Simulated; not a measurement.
# S_i (4-fold void) (+1) in a 54-atom cell of ZnS (F-43m)

One charge state (+1) of a self-interstitial in ZnS (F-43m), run in a cell of 54 host atoms with 1 S put in.

Calculated with an electronic-structure code; plane-wave PAW DFT, r2SCAN; relaxation and single points of a defect supercell at fixed charge in a uniform background.

**1. Starting point**

The cell holds 55 atoms: 27 Zn and 28 S. Its edges and angles: a = 11.435 Å, b = 11.435 Å, c = 11.435 Å, α = 60.0°, β = 60.0°, γ = 60.0°. It derives from ZnS (space group F-43m). Nearest the centre at fractional (0.083, 0.750, 0.750): S55 at 0.00 Å, Zn17 at 2.33 Å, Zn13 at 2.33 Å, Zn5 at 2.33 Å, Zn35 at 2.33 Å, S52 at 2.70 Å, S48 at 2.70 Å, S54 at 2.70 Å. The cell carries charge +1.

The host's dielectric constants go in as inputs: 6.09 for the electrons alone, 9.21 with the ions, computed on the host (DFPT, PBEsol, on the r2SCAN cell), and a cell off the functional's own equilibrium shifts the ionic part.

The cell's shortest repeat is 11.4 Å.

The total moment is held at 1 μB.

**2. Relaxation, r2SCAN**

Each atom starts 0.05 Å or so off its site in a random direction: a symmetric start keeps its symmetry, and would miss off-centre moves and Jahn–Teller distortions. Forces are taken at one point at (¼, ¼, ¼). The cell holds 1 electron fewer than the neutral one, with a uniform background that keeps it neutral on the whole. The electron count is odd, so at least one spin is unpaired; this run locks the moment at 1 μB.

File qp1_M1.relax/input.yaml:

```yaml
crystal:
  lattice:
    - [0.0, 8.08548368, 8.08548368]
    - [8.08548368, 0.0, 8.08548368]
    - [8.08548368, 8.08548368, 0.0]
  atoms:
    - { symbol: Zn, position: [0.0, 0.0, 0.0] }
    - { symbol: S, position: [0.25, 0.25, 0.25] }
    - { symbol: Zn, position: [0.0, 0.0, 0.33333333] }
    - { symbol: S, position: [0.25, 0.25, 0.58333333] }
    - { symbol: Zn, position: [0.0, 0.0, 0.66666667] }
    - { symbol: S, position: [0.25, 0.25, 0.91666667] }
    - { symbol: Zn, position: [0.0, 0.33333333, 0.0] }
    - { symbol: S, position: [0.25, 0.58333333, 0.25] }
    - { symbol: Zn, position: [0.0, 0.33333333, 0.33333333] }
    - { symbol: S, position: [0.25, 0.58333333, 0.58333333] }
    - { symbol: Zn, position: [0.0, 0.33333333, 0.66666667] }
    - { symbol: S, position: [0.25, 0.58333333, 0.91666667] }
    - { symbol: Zn, position: [0.0, 0.66666667, 0.0] }
    - { symbol: S, position: [0.25, 0.91666667, 0.25] }
    - { symbol: Zn, position: [0.0, 0.66666667, 0.33333333] }
    - { symbol: S, position: [0.25, 0.91666667, 0.58333333] }
    - { symbol: Zn, position: [0.0, 0.66666667, 0.66666667] }
    - { symbol: S, position: [0.25, 0.91666667, 0.91666667] }
    - { symbol: Zn, position: [0.33333333, 0.0, 0.0] }
    - { symbol: S, position: [0.58333333, 0.25, 0.25] }
    - { symbol: Zn, position: [0.33333333, 0.0, 0.33333333] }
    - { symbol: S, position: [0.58333333, 0.25, 0.58333333] }
    - { symbol: Zn, position: [0.33333333, 0.0, 0.66666667] }
    - { symbol: S, position: [0.58333333, 0.25, 0.91666667] }
    - { symbol: Zn, position: [0.33333333, 0.33333333, 0.0] }
    - { symbol: S, position: [0.58333333, 0.58333333, 0.25] }
    - { symbol: Zn, position: [0.33333333, 0.33333333, 0.33333333] }
    - { symbol: S, position: [0.58333333, 0.58333333, 0.58333333] }
    - { symbol: Zn, position: [0.33333333, 0.33333333, 0.66666667] }
    - { symbol: S, position: [0.58333333, 0.58333333, 0.91666667] }
    - { symbol: Zn, position: [0.33333333, 0.66666667, 0.0] }
    - { symbol: S, position: [0.58333333, 0.91666667, 0.25] }
    - { symbol: Zn, position: [0.33333333, 0.66666667, 0.33333333] }
    - { symbol: S, position: [0.58333333, 0.91666667, 0.58333333] }
    - { symbol: Zn, position: [0.33333333, 0.66666667, 0.66666667] }
    - { symbol: S, position: [0.58333333, 0.91666667, 0.91666667] }
    - { symbol: Zn, position: [0.66666667, 0.0, 0.0] }
    - { symbol: S, position: [0.91666667, 0.25, 0.25] }
    - { symbol: Zn, position: [0.66666667, 0.0, 0.33333333] }
    - { symbol: S, position: [0.91666667, 0.25, 0.58333333] }
    - { symbol: Zn, position: [0.66666667, 0.0, 0.66666667] }
    - { symbol: S, position: [0.91666667, 0.25, 0.91666667] }
    - { symbol: Zn, position: [0.66666667, 0.33333333, 0.0] }
    - { symbol: S, position: [0.91666667, 0.58333333, 0.25] }
    - { symbol: Zn, position: [0.66666667, 0.33333333, 0.33333333] }
    - { symbol: S, position: [0.91666667, 0.58333333, 0.58333333] }
    - { symbol: Zn, position: [0.66666667, 0.33333333, 0.66666667] }
    - { symbol: S, position: [0.91666667, 0.58333333, 0.91666667] }
    - { symbol: Zn, position: [0.66666667, 0.66666667, 0.0] }
    - { symbol: S, position: [0.91666667, 0.91666667, 0.25] }
    - { symbol: Zn, position: [0.66666667, 0.66666667, 0.33333333] }
    - { symbol: S, position: [0.91666667, 0.91666667, 0.58333333] }
    - { symbol: Zn, position: [0.66666667, 0.66666667, 0.66666667] }
    - { symbol: S, position: [0.91666667, 0.91666667, 0.91666667] }
    - { symbol: S, position: [0.083333, 0.75, 0.75] }
  host:
    repeats: [3, 3, 3]
    atoms:
      - { symbol: Zn, position: [0.0, 0.0, 0.0] }
      - { symbol: S, position: [0.75, 0.75, 0.75] }
total_charge: 1
basis:
  ecutwfc: 500
  xc_grid: 2
hamiltonian:
  xc: r2scan
  pseudopotentials: { kind: paw, paw: { folder: soft_1 } }
kpoints:
  mp_grid: { grid: [1, 1, 1], shift: [0.25, 0.25, 0.25] }
magnetization:
  spin_polarized: true
  initial_magnetization: 1
  spin_locking: { lock_magnetization: hard }
scf:
  occupations: { method: fixed }
  max_iter: 60
output:
  forces: true
  charged_corrections:
    epsilon: 6.09
    static_epsilon: 9.21
    defect_position: [0.083333, 0.75, 0.75]
relax:
  f_tol: 0.02
  max_steps: 80
  random_displacement: { amplitude: 0.05, seed: 9229 }
checkpoint:
  write: "../qp1_M1.relax.run"
  compress: false
  write_wavefunctions: true
  write_every: 100000
```

Command:

```bash
> dft run input.yaml --threads 8 --pin off --max-ram 15073MiB --backend cpu --events-out ev --progress --plain --runs-dir out
```

Numbers of over 12 decimals in the logs are rounded to 6 here.

Log:

```text
[... repeated set-up lines and file paths are left out, and long positions are rounded to six places ...]
Warning: This run holds its total moment fixed (magnetization.spin_locking.lock_magnetization: hard) and mixes its density by anderson or broyden (scf.mixing.algorithm, typed or taken by auto). [...]
Engine: dft, aarch64-unknown-linux-gnu
Pseudopotentials: kind: paw
Pseudopotential: Zn, paw, valence charge 12, recommended cutoff 500 eV (meta_gga), soft_1/Zn.paw
Pseudopotential: S, paw, valence charge 6, recommended cutoff 500 eV (meta_gga), soft_1/S.paw
Functional definition: r2SCAN
  parameter k0 = 0.174
  parameter k1 = 0.065
  parameter a1 = 4.9479
  exchange = r2scan_x(k0 = k0, k1 = k1, a1 = a1)
  correlation = r2scan_c
Crystal: 55 atoms, lattice volume = 1057.178 Å³
Basis set: ecut = 500 eV, 26813 PW (Γ), exchange–correlation on 180×180×180 points (8 copies of the dense FFT grid, shifted against one another)
Bands: 301, of which v1, the nominal top of the filled ones, is band 246 counted from 1 (245 counted from 0)
Symmetry: 1 space group operations
k-points: 1
Non-local potential: Zn, projectors of the file, l = 0: 2, l = 1: 2, l = 2: 3, l = 3: 1
Non-local potential: S, projectors of the file, l = 0: 2, l = 1: 2, l = 2: 1
PAW form: soft (Blöchl's): semilocal exchange-correlation on the pseudo side does not see the compensation charge
PAW frozen core: Zn, regenerated for the run's functional (the file was generated under x = pbe(κ = 0.804, μ = 0.219515), c = pbe(β = 0.066725))
PAW frozen core: S, regenerated for the run's functional (the file was generated under x = pbe(κ = 0.804, μ = 0.219515), c = pbe(β = 0.066725))
PAW one-centre angular grid: Zn, 590 points (default); XC on 160 Gauss nodes
PAW one-centre angular grid: S, 302 points (default); XC on 160 Gauss nodes
Initial density: superposition of atomic densities (chi_scale 0.1, normalization cell, long waves kept (reshape's long-wave potential 0.14 eV rms))
Starting moments: Σ|m| = 1 μB on 55 of 55 sites
Initial wavefunctions: pseudopotential atomic-orbital guess
Functional: x = r2scan, c = r2scan; τ floored in thin density (d = 2e-4 eV/Å³)
SCF iter   1: F=—  HF=-115210.111404 eV  |F-HF|=—  |Δ(HF+E_count)|=         —  Δρ=3.25e-2 (↑3.03e-2 ↓3.25e-2)  dr2=2.59e1  dr2_τ=1.09e-1  dr2_m=9.14e-2  M=1.000 μB ∫|m|=1.033 μB  β_m=1.20  ethr=3.10e-3  ⟨swp⟩=5.0  Hψ=2196  notcnv=0  defer=106
preconditioner: auto → Resta (q_TF=auto, 2.401 Å⁻¹)  ε∞=5.4  [insulator: Δε(μ)=0.133 eV  Ē_g=12.106 eV  n_scr=258 (ndim 8)  ℏωp=25.3 eV  f_vac=0.000  ε∞_Penn≈5.4]
spin=Collinear: Resta preconditioning applied to the charge; magnetization (m = ρ↑ − ρ↓) channel mixes plain (no charge-response kernel on spin).
SCF iter   2: F=—  HF=-115206.772385 eV  |F-HF|=—  |Δ(HF+E_count)|=    3.34e0  Δρ=1.73e-2 (↑1.73e-2 ↓1.69e-2)  dr2=9.03e0  dr2_τ=1.60e-2  dr2_m=1.87e-3  M=1.000 μB ∫|m|=1.157 μB  β_m=1.20  ethr=3.10e-3  ⟨swp⟩=3.0  Hψ=1094  notcnv=0  defer=107  κ⁻¹=1.0e0(r=1)
SCF iter   3: F=—  HF=-115206.130264 eV  |F-HF|=—  |Δ(HF+E_count)|=   6.42e-1  Δρ=6.29e-3 (↑6.06e-3 ↓6.29e-3)  dr2=1.47e0  dr2_τ=4.24e-3  dr2_m=9.35e-3  M=1.000 μB ∫|m|=1.423 μB  β_m=1.20  ethr=1.84e-3  ⟨swp⟩=4.0  Hψ=1075  notcnv=0  defer=107  κ⁻¹=2.8e-2(r=2)
SCF iter   4: F=—  HF=-115206.170233 eV  |F-HF|=—  |Δ(HF+E_count)|=   4.00e-2  Δρ=3.54e-3 (↑3.06e-3 ↓3.54e-3)  dr2=3.89e-1  dr2_τ=1.57e-3  dr2_m=1.89e-2  M=1.000 μB ∫|m|=2.159 μB  β_m=1.20  ethr=3.00e-4  ⟨swp⟩=3.0  Hψ=1154  notcnv=0  defer=107  κ⁻¹=1.1e-2(r=3)
SCF iter   5: F=—  HF=-115206.273412 eV  |F-HF|=—  |Δ(HF+E_count)|=   1.03e-1  Δρ=2.31e-3 (↑2.31e-3 ↓2.25e-3)  dr2=1.86e-1  dr2_τ=5.13e-4  dr2_m=1.21e-3  M=1.000 μB ∫|m|=2.470 μB  β_m=1.20  ethr=7.91e-5  ⟨swp⟩=4.0  Hψ=1000  notcnv=0  defer=107  κ⁻¹=6.3e-3(r=4)
SCF iter   6: F=—  HF=-115206.279938 eV  |F-HF|=—  |Δ(HF+E_count)|=   6.53e-3  Δρ=1.28e-3 (↑1.26e-3 ↓1.28e-3)  dr2=5.22e-2  dr2_τ=2.16e-4  dr2_m=1.36e-3  M=1.000 μB ∫|m|=2.484 μB  β_m=1.20  ethr=3.79e-5  ⟨swp⟩=3.0  Hψ=1154  notcnv=0  defer=107  κ⁻¹=2.7e-3(r=5)
SCF iter   7: F=—  HF=-115206.284302 eV  |F-HF|=—  |Δ(HF+E_count)|=   4.36e-3  Δρ=5.73e-4 (↑5.62e-4 ↓5.73e-4)  dr2=8.88e-3  dr2_τ=4.28e-5  dr2_m=3.58e-4  M=1.000 μB ∫|m|=2.420 μB  β_m=1.20  ethr=1.06e-5  ⟨swp⟩=3.0  Hψ=998  notcnv=0  defer=107  κ⁻¹=3.5e-4(r=6)
SCF iter   8: F=—  HF=-115206.285070 eV  |F-HF|=—  |Δ(HF+E_count)|=   7.68e-4  Δρ=3.84e-4 (↑3.32e-4 ↓3.84e-4)  dr2=4.38e-3  dr2_τ=1.57e-5  dr2_m=5.87e-5  M=1.000 μB ∫|m|=2.391 μB  β_m=1.20  ethr=1.81e-6  ⟨swp⟩=3.0  Hψ=1098  notcnv=0  defer=107  κ⁻¹=6.0e-5(r=7)
SCF iter   9: F=—  HF=-115206.285486 eV  |F-HF|=—  |Δ(HF+E_count)|=   4.15e-4  Δρ=1.57e-4 (↑1.57e-4 ↓1.14e-4)  dr2=6.27e-4  dr2_τ=3.79e-6  dr2_m=2.92e-5  M=1.000 μB ∫|m|=2.378 μB  β_m=1.20  ethr=8.91e-7  ⟨swp⟩=3.0  Hψ=1487  notcnv=0  defer=107  κ⁻¹=1.5e-5(r=8)
SCF iter  10: F=—  HF=-115206.285777 eV  |F-HF|=—  |Δ(HF+E_count)|=   2.92e-4  Δρ=9.87e-5 (↑9.87e-5 ↓9.42e-5)  dr2=2.66e-4  dr2_τ=1.59e-6  dr2_m=2.04e-5  M=1.000 μB ∫|m|=2.382 μB  β_m=1.20  ethr=1.28e-7  ⟨swp⟩=2.0  Hψ=990  notcnv=0  defer=107  κ⁻¹=1.4e-5(r=8)
SCF iter  11: F=—  HF=-115206.285891 eV  |F-HF|=—  |Δ(HF+E_count)|=   1.13e-4  Δρ=5.86e-5 (↑5.86e-5 ↓5.36e-5)  dr2=1.03e-4  dr2_τ=4.05e-7  dr2_m=7.27e-6  M=1.000 μB ∫|m|=2.385 μB  β_m=1.20  ethr=5.42e-8  ⟨swp⟩=3.0  Hψ=1482  notcnv=0  defer=107  κ⁻¹=2.2e-5(r=8)
SCF iter  12: F=—  HF=-115206.285923 eV  |F-HF|=—  |Δ(HF+E_count)|=   3.29e-5  Δρ=3.60e-5 (↑3.60e-5 ↓3.03e-5)  dr2=4.32e-5  dr2_τ=9.79e-8  dr2_m=9.57e-7  M=1.000 μB ∫|m|=2.389 μB  β_m=1.20  ethr=2.11e-8  ⟨swp⟩=3.0  Hψ=1481  notcnv=0  defer=107  κ⁻¹=4.0e-5(r=8)
SCF iter  13: F=—  HF=-115206.285921 eV  |F-HF|=—  |Δ(HF+E_count)|=   2.80e-6  Δρ=1.69e-5 (↑1.63e-5 ↓1.69e-5)  dr2=1.11e-5  dr2_τ=4.17e-8  dr2_m=3.83e-7  M=1.000 μB ∫|m|=2.389 μB  β_m=1.20  ethr=8.79e-9  ⟨swp⟩=3.0  Hψ=1481  notcnv=0  defer=107  κ⁻¹=3.9e-5(r=8)
SCF iter  14: F=—  HF=-115206.285921 eV  |F-HF|=—  |Δ(HF+E_count)|=   5.62e-7  Δρ=7.71e-6 (↑7.35e-6 ↓7.71e-6)  dr2=1.73e-6  dr2_τ=1.09e-8  dr2_m=1.74e-7  M=1.000 μB ∫|m|=2.388 μB  β_m=1.20  ethr=2.04e-9  ⟨swp⟩=4.5  Hψ=2084  notcnv=0  κ⁻¹=2.6e-5(r=8)
SCF iter  15: F=-115206.285922 eV  HF=-115206.285922 eV  |F-HF|=3.99e-7  |Δ(HF+E_count)|=   6.84e-7  Δρ=5.57e-6 (↑5.57e-6 ↓4.98e-6)  dr2=7.71e-7  dr2_τ=3.91e-9  dr2_m=6.05e-8  M=1.000 μB ∫|m|=2.388 μB  ethr=3.53e-10  ⟨swp⟩=4.0  Hψ=1808  notcnv=0
SCF 1 converged in 15 iterations: F = -115206.285922 eV  dr2 = 7.71e-7
  greatest PAW one-centre occupation: 0.984 electrons in one spin orbital (limit 2), on the Zn atom at site 12 (counted from 0), in its partial waves of l = 2
[...]
SCF iter   6: F=—  HF=-115210.297183 eV  |F-HF|=—  |Δ(HF+E_count)|=   6.52e-6  Δρ=2.65e-5 (↑1.78e-5 ↓2.65e-5)  dr2=1.93e-5  dr2_τ=5.20e-8  dr2_m=4.97e-7  M=1.000 μB ∫|m|=1.168 μB  β_m=1.20  ethr=5.44e-9  ⟨swp⟩=2.5  Hψ=996  notcnv=0  defer=96  κ⁻¹=4.1e-4(r=5)
SCF iter   7: F=—  HF=-115210.297185 eV  |F-HF|=—  |Δ(HF+E_count)|=   1.73e-6  Δρ=1.17e-5 (↑1.17e-5 ↓1.07e-5)  dr2=4.79e-6  dr2_τ=2.01e-8  dr2_m=1.06e-7  M=1.000 μB ∫|m|=1.168 μB  β_m=1.20  ethr=3.94e-9  ⟨swp⟩=3.0  Hψ=1242  notcnv=0  defer=96  κ⁻¹=1.6e-4(r=6)
SCF iter   8: F=—  HF=-115210.297186 eV  |F-HF|=—  |Δ(HF+E_count)|=   1.05e-6  Δρ=4.79e-6 (↑4.68e-6 ↓4.79e-6)  dr2=8.77e-7  dr2_τ=4.65e-9  dr2_m=8.17e-8  M=1.000 μB ∫|m|=1.168 μB  β_m=1.20  ethr=9.76e-10  ⟨swp⟩=2.0  Hψ=997  notcnv=0  defer=96  κ⁻¹=7.2e-5(r=7)
SCF iter   9: F=—  HF=-115210.297186 eV  |F-HF|=—  |Δ(HF+E_count)|=   3.77e-7  Δρ=3.74e-6 (↑2.19e-6 ↓3.74e-6)  dr2=3.00e-7  dr2_τ=1.50e-9  dr2_m=2.59e-8  M=1.000 μB ∫|m|=1.168 μB  β_m=1.20  ethr=1.79e-10  ⟨swp⟩=3.0  Hψ=1351  notcnv=0  defer=96  κ⁻¹=1.5e-5(r=8)
SCF iter  10: F=—  HF=-115210.297186 eV  |F-HF|=—  |Δ(HF+E_count)|=   1.02e-7  Δρ=1.79e-6 (↑1.36e-6 ↓1.79e-6)  dr2=8.01e-8  dr2_τ=4.26e-10  dr2_m=4.16e-9  M=1.000 μB ∫|m|=1.168 μB  β_m=1.20  ethr=2.04e-11  ⟨swp⟩=3.0  Hψ=2396  notcnv=0  κ⁻¹=2.5e-5(r=8)
SCF iter  11: F=-115210.297186 eV  HF=-115210.297186 eV  |F-HF|=3.90e-9  |Δ(HF+E_count)|=   4.21e-8  Δρ=6.18e-7 (↑6.18e-7 ↓6.07e-7)  dr2=1.46e-8  dr2_τ=6.78e-11  dr2_m=3.19e-10  M=1.000 μB ∫|m|=1.168 μB  ethr=1.63e-11  ⟨swp⟩=4.0  Hψ=2052  notcnv=0
SCF 27 converged in 11 iterations: F = -115210.297186 eV  dr2 = 1.46e-8
relax step  27: F+E_penalty+E_count = -115210.29718649 eV  Δ(F+E_penalty+E_count) = -5.244e-4 eV  max|allowed force component| = 8.737e-3 eV/Å  Δτ_max = 0.0221 Å  (11 SCF iters, accepted)
NSCF: frozen V_eff on 1 k-points
the band table was solved once a step of the walk had ended and its energy, with any forces and stress, was formed, with the checks that follow a solve (2626 applications of the Hamiltonian). They found nothing against the state; [...]
iter 1 solved again at ethr=2.98e-12 eV; its pass at ethr=3.10e-3 eV (dr2=1.46e-8 eV) is discarded
SCF iter   1: F=—  HF=-115210.297186 eV  |F-HF|=—  |Δ(HF+E_count)|=         —  Δρ=6.18e-7 (↑6.18e-7 ↓6.07e-7)  dr2=1.46e-8  dr2_τ=6.77e-11  dr2_m=3.20e-10  M=1.000 μB ∫|m|=1.168 μB  β_m=1.20  ethr=2.98e-12  ⟨swp⟩=2.5  Hψ=2155  notcnv=0
SCF iter   2: F=-115210.297186 eV  HF=-115210.297186 eV  |F-HF|=3.99e-9  |Δ(HF+E_count)|=   1.40e-9  Δρ=4.61e-7 (↑4.61e-7 ↓4.58e-7)  dr2=9.41e-9  dr2_τ=3.07e-11  dr2_m=2.15e-11  M=1.000 μB ∫|m|=1.168 μB  ethr=2.97e-12  ⟨swp⟩=3.0  Hψ=1587  notcnv=0
SCF 28 converged in 2 iterations: F = -115210.297186 eV  dr2 = 9.41e-9
NSCF: frozen V_eff on 1 k-points
the band table was solved once a step of the walk had ended and its energy, with any forces and stress, was formed, with the checks that follow a solve (1820 applications of the Hamiltonian). They found nothing against the state; [...]
SCF converged after 2 iterations
Stability not checked: this state was not tested for a lower state beside it, because the mixer in use, unlike msr1, does not test its closes by its own steps (another_mixer; see scf.mixing.algorithm and scf.lower_state_search)
Magnetization: 1.0000 μB (246.0000 up, 245.0000 down)
Absolute magnetization: 1.1710 μB (∫|ρ↑−ρ↓|, with the PAW one-centre terms)
Spin contamination: 0.0055 ħ² per cell (⟨S²⟩ above its minimum at these occupations)
Per-site moments (μB) at R_I (Å): [(2.89526885554977e-5, 0.956919), (0.013671, 0.946849), (6.098332346378706e-6, 0.958097), [... 52 left out ...]
Free energy (F): -115210.297186 eV
Harris-Foulkes:  -115210.297186 eV  (|F-HF|=3.99e-9)
Internal energy: -115210.297186 eV  (E = F + TS)
E sigma→0 (E₀):  -115210.297186 eV
Fermi energy:    5.739849 (↑ 5.732012, ↓ 5.739849) eV
--- Per-component energies (eV) ---
  E_band       = 40.250050
  E_kinetic    = 6914.170383
  E_local      = -61238.901304  (includes V_loc(G=0)·N_el)
  E_nonlocal   = 23270.771503
  E_hartree    = 23421.558073
  E_xc         = -4237.370599
  E_vxc        = -3877.241166  (∫ρ·V_xc dr)
  E_paw        = -69015.356969  (= ΣΔE_a)
  E_vpaw       = -12059.513890  (= ΣTr[D̂ρ^β])
  E_aug_tail   = 0.001899  (compensation charges beyond the density's cutoff)
  E_vtau       = 187.847353  (kinetic-family band-sum trace: ∫τ·v_τ [+ j·A + Jᵃ·Aᵃ] dr)
  E_ewald      = -34317.166049
  E_core_change = -8.004123  (= ΣΔE_core)
  E_smearing   = -0.000000  (= −TS)
  E_closure    = 0.000000  (closes the sum)
  E_deformation_potential = 12.134596  (in the stress; not in F)
  Σ components = -115210.297186   (vs F -115210.297186, Δ=0.00e0)
--- Forces (eV/Å), atoms counted from 1 ---
  atom   1  Zn    -0.00021012    -0.00103919    -0.00063841
  atom   2  S      0.00054302    -0.00176673     0.00020888
  [... 2 atoms left out ...]
  atom   5  Zn     0.00073703     0.00028289    -0.00045287
  [... 4 atoms left out ...]
  atom  10  S     -0.00050951     0.00078651     0.00020959
  [... 2 atoms left out ...]
  atom  13  Zn     0.00612806     0.00057582    -0.00171282
  [... 2 atoms left out ...]
  atom  16  S     -0.00233561     0.00194553    -0.00037832
  atom  17  Zn     0.00013503     0.00114039    -0.00042435
  [... 17 atoms left out ...]
  atom  35  Zn     0.00120804    -0.00023000     0.00111590
  [... 12 atoms left out ...]
  atom  48  S     -0.00473686     0.00072382    -0.00064541
  [... 3 atoms left out ...]
  atom  52  S      0.00050955    -0.00249655     0.00038612
  [... 1 atom left out ...]
  atom  54  S     -0.00237676     0.00373787     0.00273601
  atom  55  S      0.00316419    -0.00097715    -0.00355006
  max |Σ_I F_I| component: 7.92e-4 eV/Å
--- Charged-cell corrections in eV (Makov–Payne, q = +1.000 e, ε = 9.210) ---
  F (periodic)     = -115210.297186  (uncorrected; the corrections below are reported, never added to it)
  E_corr1          = +0.221642  (monopole, q²α_M/2εL)
  F Makov-Payne    = -115210.075544  (F + E_corr1; no measured alignment; for a localised charge, not one spread in a band: unchecked)
  no potential alignment in this run, which stands beside a crystal: run the host's input off dft write-host-input, and read the two finished runs by dft place-levels (neither reads a slab, a wire or a sheet, whose cell leaves a vacuum)
--- Band table (eV) ---
  k-point 0 ↑: bands = ["-10.1838", "-7.8638", "-7.5147", "-7.4436", [... 293 left out ...] "12.9922", "13.0645", "13.0847", "13.1067"]
  k-point 0 ↓: bands = ["-9.8836", "-7.8515", "-7.4999", "-7.3910", [... 293 left out ...] "13.0069", "13.0769", "13.0954", "13.1153"]
--- Relaxed structure (27 steps of the walk, 23 accepted, 0 SCFs on fresh bases) ---
  F+E_penalty+E_count = -115210.29718649 eV   max|allowed force component| = 8.737e-3 eV/Å
  atoms:
    - { symbol: Zn, position: [-0.007052, 0.007942, -0.001853] }
    - { symbol: S, position: [0.248183, 0.241963, 0.258169] }
    [... 2 atoms left out ...]
    - { symbol: Zn, position: [-0.007023, 0.009115, 0.659497] }
    [... 4 atoms left out ...]
    - { symbol: S, position: [0.247144, 0.584286, 0.578870] }
    [... 2 atoms left out ...]
    - { symbol: Zn, position: [-0.036373, 0.692910, -0.000236] }
    [... 2 atoms left out ...]
    - { symbol: S, position: [0.244168, 0.926276, 0.576213] }
    - { symbol: Zn, position: [-0.003777, 0.673187, 0.660385] }
    [... 17 atoms left out ...]
    - { symbol: Zn, position: [0.346945, 0.677906, 0.626281] }
    [... 12 atoms left out ...]
    - { symbol: S, position: [0.915244, 0.588152, 0.910970] }
    [... 3 atoms left out ...]
    - { symbol: S, position: [0.913481, 0.921633, 0.578965] }
    [... 1 atom left out ...]
    - { symbol: S, position: [0.903991, 0.935740, 0.910368] }
    - { symbol: S, position: [0.219298, 0.682318, 0.857620] }
```

Wall time 23 min (8 threads of Arm Neoverse V2, shared host); peak memory 5.1 GiB.

[end of part 1 of 2]

[Logs are printed without paths, hosts, clocks, repeated set-up lines and the standing remarks that a program may print on its own settings, such as how far it seeks lower states.]

[Hosts, paths, dates, database ids (printed as entryN), source tags and the programs' standing remarks are cut or masked in the printed files.]

[A defect's name tells the site on which it was built; relaxed atoms can leave that site.]

[For some hosts the program warned that the k-mesh of the response run may be too coarse for force constants and the static dielectric constant; such warnings are not shown here.]
